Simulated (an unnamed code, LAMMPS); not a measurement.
**A ladder of settings on liquid propylene carbonate at 340 K (221 atoms)**

Aim: see how far forces, energy, pressure and gap of liquid propylene carbonate at 340 K (221 atoms) move when the settings change, and what each change costs. A setting counts as converged where the r.m.s. difference of forces stays under 1 % of the r.m.s. force.

Program: the unnamed code. Level of theory: Kohn-Sham DFT, PBE+D4, PAW (set soft_2), plane waves. Results are calculated unless marked as measured.

Most raw output is cut from this account.

## Step 1: Starting point

The cell holds 221 atoms: 68 C, 51 O and 102 H. Its edges and angles: a = 13.392 Å, b = 13.392 Å, c = 13.392 Å, α = 90.0°, β = 90.0°, γ = 90.0°. 17 propylene carbonate placed at random, at 1.2 g/cm³; overlaps pushed apart, then 10 ps at 490 K with MMFF94 bonds, angles, torsions, charges and radii (Halgren, J. Comput. Chem. 17, 490 (1996)) in harmonic and 12-6 forms. Snapshot after 20 ps at 340 K and fixed volume.

What the set-up can't give: The network of contacts between molecules at the start is that of the classical potential that made the cell, and needn't be the one that DFT or experiment would give. The density was typed from a rule of thumb and may lie off the real one at this temperature. Only the Γ point is sampled, in a cell whose shortest periodic width is 13 Å.

## Step 2: The classical run that made the cell

A classical potential makes the cell.

This step: classical MD, MMFF94 bonds, angles, torsions, charges and radii (Halgren, J. Comput. Chem. 17, 490 (1996)) in harmonic and 12-6 forms (LAMMPS 22 Jul 2025 - Update 4).

in.lmp

```
# liquid propylene carbonate
units real
atom_style full
boundary p p p
bond_style harmonic
angle_style harmonic
dihedral_style opls
improper_style harmonic
special_bonds lj 0 0 0.5 coul 0 0 0.75
read_data data.lmp
neigh_modify delay 0 every 1 check yes one 4000
comm_modify cutoff 12.0
timestep 0.5
thermo_style custom step time temp pe press density
thermo_modify norm yes
# push overlapping molecules apart
pair_style soft 2.6
pair_coeff * * 0.0
variable a equal ramp(1,60)
fix ad all adapt 1 pair soft a * * v_a
velocity all create 490 513609 mom yes dist gaussian
fix lim all nve/limit 0.03
fix lan all langevin 490 490 50 513610 zero yes
thermo 1000
run 3000 post no
unfix ad
pair_style lj/cut/coul/long 9.0
pair_modify mix arithmetic tail yes
pair_coeff 1 1 0.0678 3.3680   # C
pair_coeff 2 2 0.0763 3.0430   # O
pair_coeff 3 3 0.0678 3.4070   # C
pair_coeff 4 4 0.0763 2.9870   # O
pair_coeff 5 5 0.0216 2.5400   # H
kspace_style pppm 1.0e-4
# [... 17 lines left out ...]
compute msd all msd com yes
thermo 5000
fix md all nvt temp 340 340 100
run 20000 post no
print "== T340: mean square displacement over the hold $(c_msd[4]:%.2f) A^2"
unfix md
uncompute msd
write_dump all custom T340.dump id type xs ys zs modify sort id
```

Started as:

```
lmp -in in.lmp -log none -nocite
```

The input also reads data.lmp (atoms, bonds and types; not printed here).

## Step 3: Plane-wave single point

This run is the reference for what follows, at a cutoff of 420 eV.

input.yaml

```yaml
crystal:
  lattice:
    - [13.39158, 0.0, 0.0]
    - [0.0, 13.39158, 0.0]
    - [0.0, 0.0, 13.39158]
  atoms:
    - { symbol: C, position: [0.54905, 0.93552, 0.33077] }
    - { symbol: C, position: [0.51981, 0.88154, 0.42371] }
    - { symbol: C, position: [0.46984, 0.78677, 0.40629] }
    - { symbol: O, position: [0.48906, 0.73359, 0.49584] }
    - { symbol: C, position: [0.57534, 0.77238, 0.53203] }
    - { symbol: O, position: [0.62356, 0.74005, 0.60128] }
    - { symbol: O, position: [0.60009, 0.86232, 0.49002] }
    - { symbol: H, position: [0.58354, 0.00692, 0.3489] }
    - { symbol: H, position: [0.60192, 0.8885, 0.29552] }
    - { symbol: H, position: [0.49478, 0.95273, 0.27463] }
    - { symbol: H, position: [0.46649, 0.92807, 0.4609] }
    - { symbol: H, position: [0.51406, 0.74252, 0.34841] }
    - { symbol: H, position: [0.38973, 0.79129, 0.3857] }
    - { symbol: C, position: [0.80723, 0.77351, 0.13929] }
    - { symbol: C, position: [0.91793, 0.80809, 0.14081] }
    - { symbol: C, position: [0.97554, 0.8027, 0.04429] }
    - { symbol: O, position: [0.95998, 0.90013, 0.00469] }
    - { symbol: C, position: [0.91984, 0.96108, 0.07586] }
    - { symbol: O, position: [0.8933, 0.0464, 0.05573] }
    - { symbol: O, position: [0.91755, 0.91098, 0.16365] }
    - { symbol: H, position: [0.75793, 0.80893, 0.08213] }
    - { symbol: H, position: [0.80404, 0.69581, 0.12931] }
    - { symbol: H, position: [0.78144, 0.78495, 0.21537] }
    - { symbol: H, position: [0.9633, 0.7727, 0.19915] }
    - { symbol: H, position: [0.95316, 0.74238, 0.99042] }
    - { symbol: H, position: [0.04803, 0.80014, 0.05777] }
    - { symbol: C, position: [0.16372, 0.14214, 0.09814] }
    - { symbol: C, position: [0.26267, 0.12291, 0.04418] }
    - { symbol: C, position: [0.33483, 0.07361, 0.11454] }
    - { symbol: O, position: [0.29793, 0.97464, 0.11266] }
    - { symbol: C, position: [0.24986, 0.96042, 0.02723] }
    - { symbol: O, position: [0.22442, 0.87988, 0.99455] }
    [... 183 atom lines left out ...]
    - { symbol: H, position: [0.27333, 0.52159, 0.52626] }
    - { symbol: H, position: [0.3495, 0.54834, 0.41828] }
    - { symbol: H, position: [0.27905, 0.64311, 0.47795] }
    - { symbol: H, position: [0.12248, 0.54391, 0.42503] }
    - { symbol: H, position: [0.23352, 0.63313, 0.27734] }
    - { symbol: H, position: [0.12286, 0.56218, 0.25888] }
kpoints:
  mp_grid: { grid: [1, 1, 1] }
hamiltonian:
  xc: pbe
  dispersion: d4
scf:
  occupations: { method: fixed }
output:
  forces: true
  stress: true
  populations: true
  dos:
    method: { smearing: { sigma: 0.1 } }
    de: 0.1
    projected: { site_lists: { C: [C], H: [H], O: [O] } }
  eigenvalues: true
  write_density: true
  write_potential: true
  volumetric_format: npy
  elf: true
```

Started as:

```
dft run input.yaml --threads 8 --pin off --max-ram 15872MiB --backend cpu --events-out ev --progress --plain --runs-dir out
```

Elapsed: 27 s, on 8 threads of Intel Xeon Platinum 8488C (Sapphire Rapids), shared host; peak memory 3.6 GiB; 3.1 min of CPU time.

The program notes that the exchange-correlation potential is rough where the density is thin.

The run gave:

- free energy: -47607.8744 eV
- free energy per atom: -215.4202 eV/atom
- SCF cycles: 11
- pressure: 3.546 GPa
- r.m.s. force component: 1.099 eV/Å
- longest force: 5.258 eV/Å
- Fermi energy: -1.01 eV
- gap (highest filled to lowest empty level): 4.71 eV
- spilling of the projection: 0.01322

The r.m.s. force component of 1.1 eV/Å and the pressure of 3.5 GPa set the scale for the differences below.

## Step 4: Accuracy high

The program's preset is set to high. The cutoff stays at 420 eV, so this doesn't test the plane-wave basis.

input.yaml: that of step 3 with these lines changed.

```diff
@@ -17,3 +17,3 @@
   stress: true
-  populations: true
+  populations: intrinsic
   dos:
@@ -23,5 +23,2 @@
   eigenvalues: true
-  write_density: true
-  write_potential: true
-  volumetric_format: npy
-  elf: true
+accuracy: high
```

It took 26 s on 8 threads; peak memory 3.9 GiB.

Forces differ from the reference by 0.008 meV/Å r.m.s., 7.0e-4 % of their size, well within a tolerance of 1 %.

## Step 5: Functional HSE06+D4

HSE06 mixes in a quarter of exact exchange at short range, which counters self-interaction, at a higher cost. Besides, the parameters of the dispersion term change with the functional.

This step: Kohn-Sham DFT, HSE06+D4, PAW (set soft_2), plane waves (unnamed code).

input.yaml, the sections that differ from step 4:

```yaml
hamiltonian:
  xc: hse06
  dispersion: d4
output:
  forces: true
  stress: true
  populations: intrinsic
  dos:
    method: { smearing: { sigma: 0.08 } }
    de: 0.1
    projected: { site_lists: { C: [C], H: [H], O: [O] } }
  eigenvalues: true
# crystal, kpoints, scf: as in step 4
# accuracy: removed
```

It took 6.8 min on 8 threads; peak memory 10 GiB.

The program notes that the exchange threshold is loose for the stress and the SCF threshold is loose for the stress.

Forces differ from the reference by 331 meV/Å r.m.s., 30 % of their size; the pressure by -3.2 GPa and the gap by +1.8 eV. It took 6.8 min and 19 cycles; the reference's time can't be set against it, since the two runs asked for unlike analyses.

Read from the output:

```
free energy                                      : -47600.2871 eV
free energy per atom                             : -215.3859 eV/atom
SCF cycles                                       : 19
pressure                                         : 0.3437 GPa
r.m.s. force component                           : 1.18 eV/Å
longest force                                    : 5.588 eV/Å
Fermi energy                                     : -2.192 eV
gap (highest filled to lowest empty level) : 6.487 eV
```

Length of the force by element and coordination:

```tsv
element	coordination	atoms	mean length of the force (eV/Å)	spread	least	most
C	all	68	2.49	1.01	0.467	5.59
C	3	17	2.76	1.17	0.887	5.59
C	4	51	2.40	0.934	0.467	4.17
H	all	102	1.10	0.676	0.223	4.68
O	all	51	2.08	0.898	0.475	4.74
O	1	17	2.24	0.900	0.487	3.92
O	2	34	1.99	0.885	0.475	4.74
```

Intrinsic-atomic-orbital charges by element and coordination:

```tsv
element	coordination	atoms	mean charge (e)	spread	least	most
C	all	68	0.0238	0.448	-0.572	0.722
C	3	17	0.705	0.0088	0.690	0.722
C	4	51	-0.203	0.247	-0.572	0.0756
H	all	102	0.188	0.0152	0.158	0.224
O	all	51	-0.408	0.0745	-0.547	-0.324
O	1	17	-0.510	0.0196	-0.547	-0.467
O	2	34	-0.357	0.0175	-0.398	-0.324
```

Density of states as counts of states in windows of 1 eV (from the Fermi level), total and the larger projections:

```tsv
from (eV)	to (eV)	total	O p	C p	H s	C s
-18	-16	0.0	0.0	0.0	0.0	0.0
-16	-15	3.8	0.4	0.4	0.6	2.1
-15	-14	27.9	3.1	3.1	4.5	15.1
-14	-13	2.3	0.3	0.2	0.4	1.3
-13	-12	19.5	3.3	3.4	4.1	8.0
-12	-11	14.5	2.3	2.5	3.1	6.0
-11	-10	27.9	9.4	7.1	4.2	6.2
-10	-9	38.0	15.0	11.1	1.7	4.4
-9	-8	7.4	2.5	3.3	0.7	0.3
-8	-7	29.5	10.3	12.9	3.7	0.7
-7	-6	50.1	17.9	18.7	7.2	2.6
-6	-5	39.1	15.1	14.0	5.5	1.5
-5	-4	68.6	27.4	27.5	8.3	0.6
-4	-3	81.1	33.0	31.0	13.3	0.6
-3	-2	48.1	14.8	21.2	10.2	0.4
-2	-1	48.5	26.6	13.6	6.8	0.4
-1	0	69.8	52.1	10.6	5.7	0.2
0	1	2.0	1.1	0.5	0.3	0.0
1	5	0.0	0.0	0.0	0.0	0.0
```

The curve was stored every 0.10 eV, coarse against its broadening of 0.08 eV, so these counts are rough.

With fixed occupations the program's Fermi level is the highest filled level; weight inside the gap is the broadening of levels at its edges.

Between -26 and -18 eV lie 102 more states.

The levels nearest the highest filled one (over half full), pooled over k-points and spins:

```tsv
level less the highest filled one (eV)	occupation
-0.373	2
-0.320	2
-0.277	2
-0.209	2
-0.0672	2
0	2
6.49	0
6.57	0
6.89	0
7.04	0
7.13	0
7.19	0
```

## Step 6: Support functions high

With localised support functions most steps grow linearly with size, though the diagonalisation grows faster unless the density matrix is cut; this run measures error and cost at this size. Besides, the program derives a nominal cutoff of 631 eV for this run, against the reference's 420.

This step: Kohn-Sham DFT, PBE+D4, PAW (set soft_2), localised support functions (high) (unnamed code).

input.yaml, the sections that differ from step 5:

```yaml
hamiltonian:
  xc: pbe
  dispersion: d4
scf:
  occupations: { method: fixed }
  eigensolver: { kind: { support_functions: { accuracy: high } } }
  max_iter: 150
output:
  forces: true
  stress: true
  populations: true
  dos:
    method: { smearing: { sigma: 0.15 } }
    de: 0.1
    projected: { site_lists: { C: [C], H: [H], O: [O] } }
  eigenvalues: true
# crystal, kpoints: as in step 5
```

Run time: 5.7 min. Hardware: 8 threads; peak memory 14 GiB; 44 min of CPU time.

The program notes that the band table was not solved further than the SCF left it, no search for missed states was made and it switched symmetry off.

Keys that differ from the reference: support_functions.accuracy = "high" and scf.max_iter = 150.

Forces differ from the reference by 6.1 meV/Å r.m.s., 0.55 % of their size, within a tolerance of 1 %; the energy by -4.7 meV/atom and the pressure by -0.031 GPa. It took 5.7 min and 19 cycles; the reference's time can't be set against it, since the two runs asked for unlike analyses.

## Step 7: Charge -1 (smearing 0.025 eV, spin polarised)

One electron is added with the atoms held, which probes the frontier levels; spin is allowed. Besides, the occupations change to fermi-dirac smearing of 0.025 eV.

This step: Kohn-Sham DFT, PBE+D4, PAW (set soft_2), plane waves (unnamed code).

input.yaml, the sections that differ from step 6:

```yaml
total_charge: -1
scf:
  occupations: { method: fermi_dirac, width: 0.025 }
  lower_state_search: "off"
output:
  forces: true
  stress: true
  populations: true
  dos:
    method: { smearing: { sigma: 0.08 } }
    de: 0.1
    projected: { site_lists: { C: [C], H: [H], O: [O] } }
  eigenvalues: true
  write_density: true
  write_potential: true
  volumetric_format: npy
magnetization:
  spin_polarized: true
# crystal, kpoints, hamiltonian: as in step 6
```

The job ended after 89 s (8 threads; peak memory 6.3 GiB).

The program notes that spin was on with no starting moments.

Keys that differ from the reference: magnetization.spin_polarized = true, scf.lower_state_search = "off", scf.occupations.method = "fermi_dirac", scf.occupations.width = 0.025 and total_charge = -1.

Forces differ from the reference by 153 meV/Å r.m.s., 14 % of their size. It took 89 s and 33 cycles; the reference's time can't be set against it, since the two runs asked for unlike analyses. The charged cell sits on a uniform background, and 3 levels, counted over both spins, are partly filled, with a moment of 0.73 μB; smearing, self-interaction or a start without moments can each leave the charge so.

The run gave:

```
free energy                             : -47603.9748 eV
free energy per atom                    : -215.4026 eV/atom
SCF cycles                              : 33
pressure                                : 3.65 GPa
r.m.s. force component                  : 1.07 eV/Å
longest force                           : 4.995 eV/Å
Fermi energy                            : 4.148 eV
levels partly filled by over 2 per cent : 3
total moment                            : 0.7272 μB
absolute moment                         : 0.7649 μB
spilling of the projection              : 0.01339
```

Length of the force by element and coordination:

```tsv
element	coordination	atoms	mean length of the force (eV/Å)	spread	least	most
C	all	68	2.35	0.911	0.651	5.00
C	3	17	2.23	0.954	0.846	5.00
C	4	51	2.39	0.893	0.651	4.04
H	all	102	1.11	0.714	0.277	4.90
O	all	51	1.53	0.783	0.174	3.60
O	1	17	1.22	0.613	0.174	2.46
O	2	34	1.68	0.814	0.633	3.60
```

Löwdin charges by element and coordination (they lack the spilled electrons, 0.041 e an atom on average):

```tsv
element	coordination	atoms	mean charge (e)	spread	least	most
C	all	68	0.0601	0.418	-0.497	0.718
C	3	17	0.688	0.0252	0.620	0.718
C	4	51	-0.149	0.241	-0.497	0.119
H	all	102	0.200	0.0166	0.161	0.245
O	all	51	-0.322	0.0703	-0.453	-0.235
O	1	17	-0.418	0.0176	-0.453	-0.390
O	2	34	-0.274	0.0191	-0.316	-0.235
```

Density of states as counts of states in windows of 1 eV (from the Fermi level), total and the larger projections:

```tsv
from (eV)	to (eV)	total up	total down	C p	O p	H s	C s
-14	-13	10.3	10.4	7.1	7.9	0.7	1.8
-13	-12	10.8	10.7	10.5	6.6	2.9	0.5
-12	-11	25.4	25.1	20.1	16.9	7.3	2.2
-11	-10	18.8	19.0	15.7	11.4	6.4	2.1
-10	-9	41.6	41.5	32.7	32.8	10.2	0.8
-9	-8	42.3	42.3	32.8	32.6	14.9	0.7
-8	-7	26.0	26.2	22.5	17.1	10.2	0.6
-7	-6	25.6	25.4	9.9	34.7	5.1	0.3
-6	-5	28.8	29.0	7.6	44.5	4.5	0.2
-5	-4	0.7	0.8	0.1	1.2	0.1	0.0
-4	-1	0.0	0.0	0.0	0.0	0.0	0.0
-1	0	0.7	0.1	0.3	0.2	0.2	0.1
0	1	20.6	21.2	17.4	12.3	4.2	2.1
1	2	19.2	19.3	9.4	3.0	9.4	3.8
2	3	24.4	24.5	11.7	3.1	11.5	4.3
3	4	30.7	30.6	14.6	3.8	12.8	5.3
4	5	36.8	36.7	17.0	5.1	13.0	7.3
```

The curve was stored every 0.100 eV, coarse against its broadening of 0.08 eV, so these counts are rough.

Between -26 and -14 eV lie 185 more states.

The stored curve holds about 647 of the 681 electrons; the rest, give or take the few that broadening carries across the Fermi level, lie in deeper levels below its range.

The levels nearest the highest filled one (over half full), pooled over k-points and spins:

```tsv
level less the highest filled one (eV)	occupation
-5.29	1
-5.29	1
-5.27	1
-4.96	1
-4.94	1
0	0.772
0.079	0.125
0.0941	0.073
0.149	0.009
0.152	0.008
0.166	0.004
0.169	0.004
```

Spin density in the ab plane at fractional z = 0.070, with atoms of C and O and H within 0.2 Å of it.

Ten even steps from '0' (-0.31 × 1e-3 e/Å³) to '9' (9.31 × 1e-3 e/Å³), each cell a mean:
```
000000000000000000000000000000000000000
000000000000000000000000000000000000000
000000000000000000000000000000000000000
000000000000000000000000000000000000000
000000000000000000000000000000000000000
000000000000000000000000000000000000000
000000000000000000000000000000000000000
000000000000000000000000000000000000000
000000000000000000000000000000000000000
100000000000000000000000000000000000012
200000000000000000000000000000000000001
000000000000000000000000000000000000033
200000000000000000000000000000000110199
100000000000000000000000000000000010022
000000000000000000000000000000000000000
000000000000000000000000000000000000000
000000000000000000000000000000000000000
000000000000000000000000000000100000000
000000000000000000000000000000000000000
000000000000000000000000000000000000000
000000000000000000000000000000000000000
000000000010000000000000000000000000000
000000000000000000000000000000000000000
000000000000000000000000000000000000000
```
Columns run along a (13.4 Å), rows up along b (13.4 Å). Atoms in or near the plane, at fractional coordinates: C at (0.92, 0.96), O at (0.89, 0.05), H at (0.76, 0.81), H at (0.05, 0.80), H at (0.12, 0.20), H at (0.41, 0.07), C at (0.45, 0.62), O at (0.61, 0.64), H at (0.39, 0.56), C at (0.78, 0.28), O at (0.98, 0.57), O at (0.87, 0.44), H at (0.99, 0.30), O at (0.56, 0.92).

Valence density in the ab plane at fractional z = 0.070, with atoms of C and O and H within 0.2 Å of it. It is the smooth field of the valence electrons, not physical close to the nuclei.

Values in e/Å³, 13 rows by 16 columns, each cell a mean:
```
0.1 0.0 0.0 0.4 1.5 0.9 0.1 0.1 1.3 2.9 0.5 0.3 0.1 0.1 1.2 1.1
0.3 0.1 0.0 0.2 0.2 0.0 0.0 0.0 0.7 1.5 0.2 0.1 0.1 0.1 0.3 0.7
1.2 0.4 0.0 0.0 0.0 0.1 0.3 0.4 0.1 0.0 0.0 0.2 0.7 0.3 0.4 1.3
0.1 0.0 0.0 0.0 0.1 0.7 1.6 0.7 0.1 0.3 0.2 0.0 0.2 0.2 0.1 0.2
0.2 0.0 0.0 0.0 0.0 0.2 1.0 1.5 0.6 3.0 2.8 0.1 0.0 0.0 0.0 0.3
2.2 0.1 0.0 0.0 0.0 0.1 1.0 0.8 0.3 0.4 0.3 0.0 0.0 0.0 0.2 3.2
0.4 0.0 0.0 0.0 0.0 0.0 0.1 0.1 0.1 0.0 0.0 0.0 0.1 1.2 1.9 1.2
0.1 0.0 0.0 0.0 0.0 0.0 0.4 2.3 0.7 0.1 0.0 0.0 0.1 1.7 2.5 0.4
0.5 0.0 0.0 0.0 0.0 0.0 0.2 0.9 0.5 0.1 0.1 0.4 0.7 0.8 0.4 0.6
0.2 0.1 0.1 0.0 0.0 0.0 0.0 0.1 0.0 0.0 0.0 0.5 1.3 0.7 0.1 0.2
0.0 0.4 1.3 0.7 0.6 0.2 0.0 0.0 0.0 0.0 0.0 0.0 0.1 0.1 0.0 0.0
0.0 0.2 1.0 1.0 1.4 1.0 0.7 0.1 0.0 0.0 0.0 0.0 0.0 0.2 1.1 0.2
0.0 0.1 0.2 0.2 0.8 0.8 0.4 0.1 0.0 0.1 0.1 0.1 0.1 0.6 3.7 1.0
```
Columns run along a (13.4 Å), rows up along b (13.4 Å). Atoms in or near the plane, at fractional coordinates: C at (0.92, 0.96), O at (0.89, 0.05), H at (0.76, 0.81), H at (0.05, 0.80), H at (0.12, 0.20), H at (0.41, 0.07), C at (0.45, 0.62), O at (0.61, 0.64), H at (0.39, 0.56), C at (0.78, 0.28), O at (0.98, 0.57), O at (0.87, 0.44), H at (0.99, 0.30), O at (0.56, 0.92).

## Step 8: What each setting buys

Differences are against the plane-wave reference (Kohn-Sham DFT, PBE+D4, PAW (set soft_2), plane waves), whose r.m.s. force component is 1.10 eV/Å. Energies are set beside the reference only for runs with its functional, potentials and electron count. Times are for 8 threads of Intel Xeon Platinum 8488C (Sapphire Rapids), shared host. The reference's time includes ELF and grids, which some other runs skip.

```tsv
run	Δ force, r.m.s. (meV/Å)	share of r.m.s. force (%)	Δ energy (meV/atom)	Δ pressure (GPa)	Δ gap (eV)	cycles	time	host memory (GiB)
reference	-	-	-	-	-	11	27 s	3.6
accuracy high	0.008	7.0e-4	0	0	0	13	26 s	3.9
functional HSE06+D4	331	30.1	-	-3.20	1.78	19	6.8 min	10
support functions high	6.05	0.551	-4.67	-0.0311	2.0e-4	19	5.7 min	14
charge -1 (smearing 0.025 eV, spin polarised)	153	14.0	-	-	-	33	89 s	6.3
```

(Continued in part 2 of 2.)

[Logs are printed without paths, hosts, clocks, repeated set-up lines and the standing remarks that a program may print on its own settings, such as how far it seeks lower states.]

[Hosts, paths, dates, database ids (printed as entryN), source tags and the programs' standing remarks are cut or masked in the printed files.]

[The MMFF94 radii named for the starting cell were scaled by 0.96; in molecules described by MMFF94, hydrogen bound to N, O or S took a small fixed 12-6 site in their place.]
